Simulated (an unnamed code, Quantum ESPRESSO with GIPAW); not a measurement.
# 13C and 23Na NMR of NaCSN, calculated

Aim: the magnetic shielding tensor of every site in NaCSN and the field gradients at its nuclei.

Calculated with Quantum ESPRESSO with GIPAW 8.0dev (patched build); DFT, PBEsol, plane-wave PAW (pslibrary 1.0.0 recipes), scalar-relativistic, GIPAW; a patched development version of the program.

This is a report of a sequence of runs, with most program output left out.

## Step 1: Starting point

The structure is orthorhombic, space group Pnma (No. 62). Conventional cell: a = 13.276 Å, b = 4.035 Å, c = 5.601 Å, α = 90.00°, β = 90.00°, γ = 90.00°. Nearest to S lie 1 C at 1.63 Å and 3 Na at 2.93 to 2.94 Å. Nearest to Na lie 3 N at 2.42 to 2.54 Å and 3 S at 2.93 to 2.94 Å and 2 C at 3.17 Å. Nearest to N lie 1 C at 1.19 Å and 3 Na at 2.42 to 2.54 Å. Nearest to C lie 1 N at 1.19 Å and 1 S at 1.63 Å and 2 Na at 3.17 Å. Farther neighbours and most contacts between anions are not listed.

The cell is an entry of the Crystallography Open Database; it need not be the form that is stable at ambient conditions.

This structure had its atoms relaxed beforehand (DFT, PBEsol, plane-wave PAW (pslibrary 1.0.0 recipes), Quantum ESPRESSO with GIPAW), starting from the database entry, since shieldings follow bond lengths closely.

## Step 2: Ground state

GIPAW is a response on top of the ground state, so the wavefunctions come first. Their errors pass straight into the induced current, hence the tight threshold. No empty states are asked for: the response is solved without them. The mesh has a spacing of 0.38 Å⁻¹ at most. The PAW files were made with ld1.x from the pslibrary 1.0.0 recipes, with GIPAW reconstruction switched on.

run_scf.py reads:

```python
from ase import Atoms
from ase.calculators.espresso import Espresso, EspressoProfile

atoms = Atoms(
    ['S', 'S', 'S', 'S', 'Na', 'Na', 'Na', 'Na', 'N', 'N', 'N', 'N', 'C', 'C', 'C', 'C'],
    cell=[
        [13.27600000, 0.00000000, 0.00000000],
        [0.00000000, 4.03500000, 0.00000000],
        [0.00000000, 0.00000000, 5.60100000],
    ],
    scaled_positions=[
        [0.31292258, 0.75000000, 0.61911650],
        [0.81292258, 0.75000000, 0.88088350],
        [0.68707742, 0.25000000, 0.38088350],
        [0.18707742, 0.25000000, 0.11911650],
        [0.10402140, 0.75000000, 0.44372763],
        [0.60402140, 0.75000000, 0.05627237],
        [0.89597860, 0.25000000, 0.55627237],
        [0.39597860, 0.25000000, 0.94372763],
        [0.43310200, 0.75000000, 0.20399368],
        [0.93310200, 0.75000000, 0.29600632],
        [0.56689800, 0.25000000, 0.79600632],
        [0.06689800, 0.25000000, 0.70399368],
        [0.38307118, 0.75000000, 0.38013378],
        [0.88307118, 0.75000000, 0.11986622],
        [0.61692882, 0.25000000, 0.61986622],
        [0.11692882, 0.25000000, 0.88013378],
    ],
    pbc=True,
)
atoms.calc = Espresso(
    profile=EspressoProfile(command='mpirun -np 4 pw.x -nk 4', pseudo_dir='./'),
    pseudopotentials={
        'S': 'S.pbesol-n-kjpaw_psl.1.0.0-gipaw.UPF',
        'Na': 'Na.pbesol-spn-kjpaw_psl.1.0.0-gipaw.UPF',
        'N': 'N.pbesol-n-kjpaw_psl.1.0.0-gipaw.UPF',
        'C': 'C.pbesol-n-kjpaw_psl.1.0.0-gipaw.UPF',
    },
    input_data={
        'control': {'calculation': 'scf', 'prefix': 'x', 'outdir': './tmp/'},
        'system': {'ecutwfc': 75, 'ecutrho': 450, 'nbnd': 48},
        'electrons': {'conv_thr': 1.0e-10, 'mixing_beta': 0.7, 'electron_maxstep': 100},
    },
    kpts=(2, 5, 3),
    koffset=(0, 0, 0),
)
print('energy', atoms.get_potential_energy(), 'eV')
```

ASE writes espresso.pwi from it and starts pw.x, whose log goes to espresso.pwo.

Started as:

```
$ python run_scf.py
```

Hardware: 4 MPI ranks of AMD EPYC 7R43, shared host.

It converged in 24 cycles to an estimated accuracy of 3e-11 Ry, on 12 irreducible k-points.

## Step 3: GIPAW: job nmr

The job finds the current that a weak uniform field induces (applied as a long wave, q_gipaw) and the field that this current makes at each nucleus. On atoms with p or d valence electrons much of the paramagnetic part arises close to the nucleus, where the PAW partial waves rebuild the true states. pawproj makes the reconstruction use the PAW data sets' own projectors.

nmr.in reads:

```
&inputgipaw
  job = 'nmr'
  prefix = 'x'
  tmp_dir = './tmp/'
  restart_mode = 'from_scratch'
  verbosity = 'low'
  q_gipaw = 0.01
  spline_ps = .true.
  conv_threshold = 1.0d-11
  use_nmr_macroscopic_shape = .false.
  pawproj(1) = .true.
  pawproj(2) = .true.
  pawproj(3) = .true.
  pawproj(4) = .true.
/
```

Started as:

```
$ mpirun -np 4 gipaw.x -in nmr.in > nmr.out
```

The f-sum rule is met to 0.037 of 89.1 (0.04 %). Converged shieldings require that this miss be small, but a small miss does not prove them. This build smooths some augmentation functions of the files as it reads them, which, it says, moves results; by how much was not measured here.

From the symmetric part of each tensor, with principal values σ11 ≤ σ22 ≤ σ33: σ_iso is their mean, the span is σ33 − σ11 and the skew 3(σ_iso − σ22)/span. (gipaw.x prints an anisotropy in another convention.)

| site | atom no. | atoms in cell | σ_iso (ppm) | span (ppm) | skew |
| --- | --- | --- | --- | --- | --- |
| S | 1 | 4 | 688.2 | 365.3 | 0.99 |
| Na | 5 | 4 | 544.1 | 20.0 | -0.41 |
| N | 9 | 4 | 21.7 | 439.2 | 0.93 |
| C | 13 | 4 | 18.7 | 368.6 | 0.98 |

The macroscopic shape term is switched off. For a spherical sample the valence susceptibility of this run would add about 8 ppm to every site, a rough estimate, since the susceptibility converges slowly and lacks part of the PAW terms. Differences within the crystal don't depend on it, but shieldings of different compounds can't be compared to better than a few ppm without it.

In this run the largest span is that of N (site symmetry m), with principal values -129.8, -114.4 and 309.4 ppm. On S the most shielded direction lies along its short bond to C: a field along the bond can't mix the bonding orbital with those across it, so the paramagnetic term is smallest there. On N the most shielded direction lies along its short bond to C: a field along the bond can't mix the bonding orbital with those across it, so the paramagnetic term is smallest there.

## Step 4: Quadrupolar couplings

23Na, 14N and 33S have a quadrupole moment, which couples to the field gradient and broadens the lines. The gradient is a property of the ground-state density and needs no response; it is taken from a second code that counts the whole PAW charge. C_Q = eQV_zz/h, with Q = 0.104 barn for 23Na, 0.02044 barn for 14N, -0.0694 barn for 33S.

This step: DFT, PBEsol, plane-wave PAW, default files (PAW set soft_2), scalar-relativistic, field gradients (unnamed code), on the same atoms.

input.yaml reads:

```yaml
crystal:
  lattice:
    - [13.276, 0.0, 0.0]
    - [0.0, 4.035, 0.0]
    - [0.0, 0.0, 5.601]
  atoms:
    - { symbol: S, position: [0.3129225766, 0.75, 0.6191165018] }
    - { symbol: S, position: [0.8129225766, 0.75, 0.8808834982] }
    - { symbol: S, position: [0.6870774234, 0.25, 0.3808834982] }
    - { symbol: S, position: [0.1870774234, 0.25, 0.1191165018] }
    - { symbol: Na, position: [0.1040213978, 0.75, 0.4437276312] }
    - { symbol: Na, position: [0.6040213978, 0.75, 0.0562723688] }
    - { symbol: Na, position: [0.8959786022, 0.25, 0.5562723688] }
    - { symbol: Na, position: [0.3959786022, 0.25, 0.9437276312] }
    - { symbol: "N", position: [0.433101996, 0.75, 0.2039936802] }
    - { symbol: "N", position: [0.933101996, 0.75, 0.2960063198] }
    - { symbol: "N", position: [0.566898004, 0.25, 0.7960063198] }
    - { symbol: "N", position: [0.066898004, 0.25, 0.7039936802] }
    - { symbol: C, position: [0.3830711803, 0.75, 0.3801337809] }
    - { symbol: C, position: [0.8830711803, 0.75, 0.1198662191] }
    - { symbol: C, position: [0.6169288197, 0.25, 0.6198662191] }
    - { symbol: C, position: [0.1169288197, 0.25, 0.8801337809] }
kpoints:
  mp_grid: { grid: [2, 5, 3] }
scf:
  occupations: { method: fixed }
hamiltonian:
  xc: pbesol
  pseudopotentials: { kind: paw, frozen_core: stored }
output:
  forces: false
  stress: false
  efg: { quadrupole_moments_barn: { S: -0.0694, Na: 0.104, "N": 0.02044 } }
  write_density: true
  write_potential: true
  elf: true
  volumetric_format: npy
```

Started as:

```
$ dft run input.yaml --threads 4 --pin off --max-ram 16384MiB --backend cpu --events-out ev --progress --plain --runs-dir out
```

Elapsed: 3.3 s, on 4 threads; peak memory 0.81 GiB; 11 s of CPU time.

The coupling of 33S on S (spin 3/2, C_Q -34.69 MHz) is strong: ν_Q = 3C_Q/[2I(2I−1)] reaches 56 % of the Zeeman splitting at 9.4 T. Second-order theory fails there; such lines are recorded static at high field, or by NQR.

## Step 5: NMR parameters by site

A shielding is counted from the bare nucleus and a shift from a reference compound, with the opposite sign. Here the reference is a mean over several measured solids, with the slope held at one.

To turn shieldings into shifts, lines fitted to measured solids are used. 13C: δ = (162.2 − σ), zero at TMS, fitted to 6 measured values, from C, KHCO3, Li2CO3, MgCO3, Na2CO3 and SiC, with a scatter of 0.77 ppm r.m.s., on σ without the shape term. Kinds of site that fitted badly were split off after the misses were seen, so the scatter is that of the points kept.

Covalently bonded atoms count as neighbours within 1.18 times the sum of their radii. Otherwise a cation's neighbours lie within 1.2 times its shortest bond (1.3 for large cations, each anion's radius taken off where they differ), and an anion's are the cations that count it.

| site | atom no. | atoms in cell | surroundings | bonds (Å) | δ_iso (ppm) | C_Q (MHz) | η_Q |
| --- | --- | --- | --- | --- | --- | --- | --- |
| S | 1 | 4 | bound to C | 1.631 | - | -34.7 | 0.04 |
| Na | 5 | 4 | NaN3S3 | 2.42 to 2.94 | - | 1.05 | 0.74 |
| N | 9 | 4 | bound to C | 1.189 | - | -1.83 | 0.07 |
| C | 13 | 4 | CNS | 1.19 to 1.63 | 143.6 | - | - |

Simulated spectrum: 13C static powder, 23.5 T (251.6 MHz), lines broadened by 7.4 ppm; rigid lattice, with dipolar and J couplings left out.

δ (ppm), intensity and a bar:
```
      312       0.00 
      298       0.00 
      283       0.01 
      269       0.38 ###########
      264       1.00 ##############################
      256       0.65 ####################
      242       0.40 ############
      228       0.32 ##########
      215       0.27 ########
      201       0.24 #######
      186       0.22 #######
      173       0.20 ######
      159       0.19 ######
      145       0.18 #####
      131       0.17 #####
      118       0.16 #####
      103       0.15 #####
       89       0.14 ####
       76       0.14 ####
       62       0.13 ####
       48       0.13 ####
       35       0.13 ####
       21       0.12 ####
        6       0.12 ####
       -8       0.12 ####
      -21       0.12 ###
      -35       0.11 ###
      -49       0.11 ###
      -62       0.11 ###
      -77       0.10 ###
      -91       0.10 ###
     -104       0.02 #
     -118       0.00 
     -132       0.00 
     -145       0.00
```

Most prominent maxima (ppm: height): 264: 1.00.

Simulated spectrum: 23Na fast MAS, 9.4 T (105.9 MHz), central transition to second order, lines broadened by 0.8 ppm; the axis counts ppm from the isotropic position of Na, as −Δσ; rigid lattice, with dipolar and J couplings and satellite transitions left out.

offset (ppm), intensity and a bar:
```
     3.40       0.00 
     2.98       0.00 
     2.56       0.00 
     2.14       0.00 
     1.76       0.01 
     1.34       0.01 
     0.92       0.01 
     0.53       0.04 #
     0.11       0.13 ####
    -0.30       0.32 #########
    -0.69       0.42 #############
    -1.11       0.49 ###############
    -1.53       0.56 #################
    -1.95       0.68 ####################
    -2.33       0.85 #########################
    -2.75       0.98 #############################
    -3.11       1.00 ##############################
    -3.17       1.00 ##############################
    -3.56       0.88 ##########################
    -3.98       0.57 #################
    -4.40       0.40 ############
    -4.78       0.34 ##########
    -5.20       0.30 #########
    -5.62       0.24 #######
    -6.04       0.16 #####
    -6.43       0.09 ###
    -6.85       0.04 #
    -7.27       0.01 
    -7.65       0.01 
    -8.07       0.00 
    -8.49       0.00 
    -8.88       0.00 
    -9.30       0.00 
    -9.72       0.00 
   -10.10       0.00
```

Most prominent maxima (ppm: height): -3.11: 1.00.

## Step 6: Results

- 13C shift: 143.6 ppm
- 23Na shielding without shape term: 544.1 ppm
- 23Na size of C_Q: 1.05 MHz
- 15N shielding without shape term: 21.7 ppm
- 14N size of C_Q: 1.83 MHz
- 33S shielding without shape term: 688.2 ppm
- 33S size of C_Q: 34.69 MHz

13C has one site (CNS), with isotropic shift 143.6 ppm. No sound run at another cutoff or mesh is at hand, so convergence rests on the f-sum rule and on experience with these files. This build of gipaw.x prints that it is not audited and that its numbers are no references by themselves. It also reports spline_ps as false although the input sets it; why was not traced. The field gradients use PAW files made for PBE.

[Logs are printed without paths, hosts, clocks, repeated set-up lines and the standing remarks that a program may print on its own settings, such as how far it seeks lower states.]

[Hosts, paths, dates, database ids (printed as entryN), source tags and the programs' standing remarks are cut or masked in the printed files.]

[Where no reference line passes its bar on scatter, no shift is given, so a measured shift of this compound may stand uncompared.]
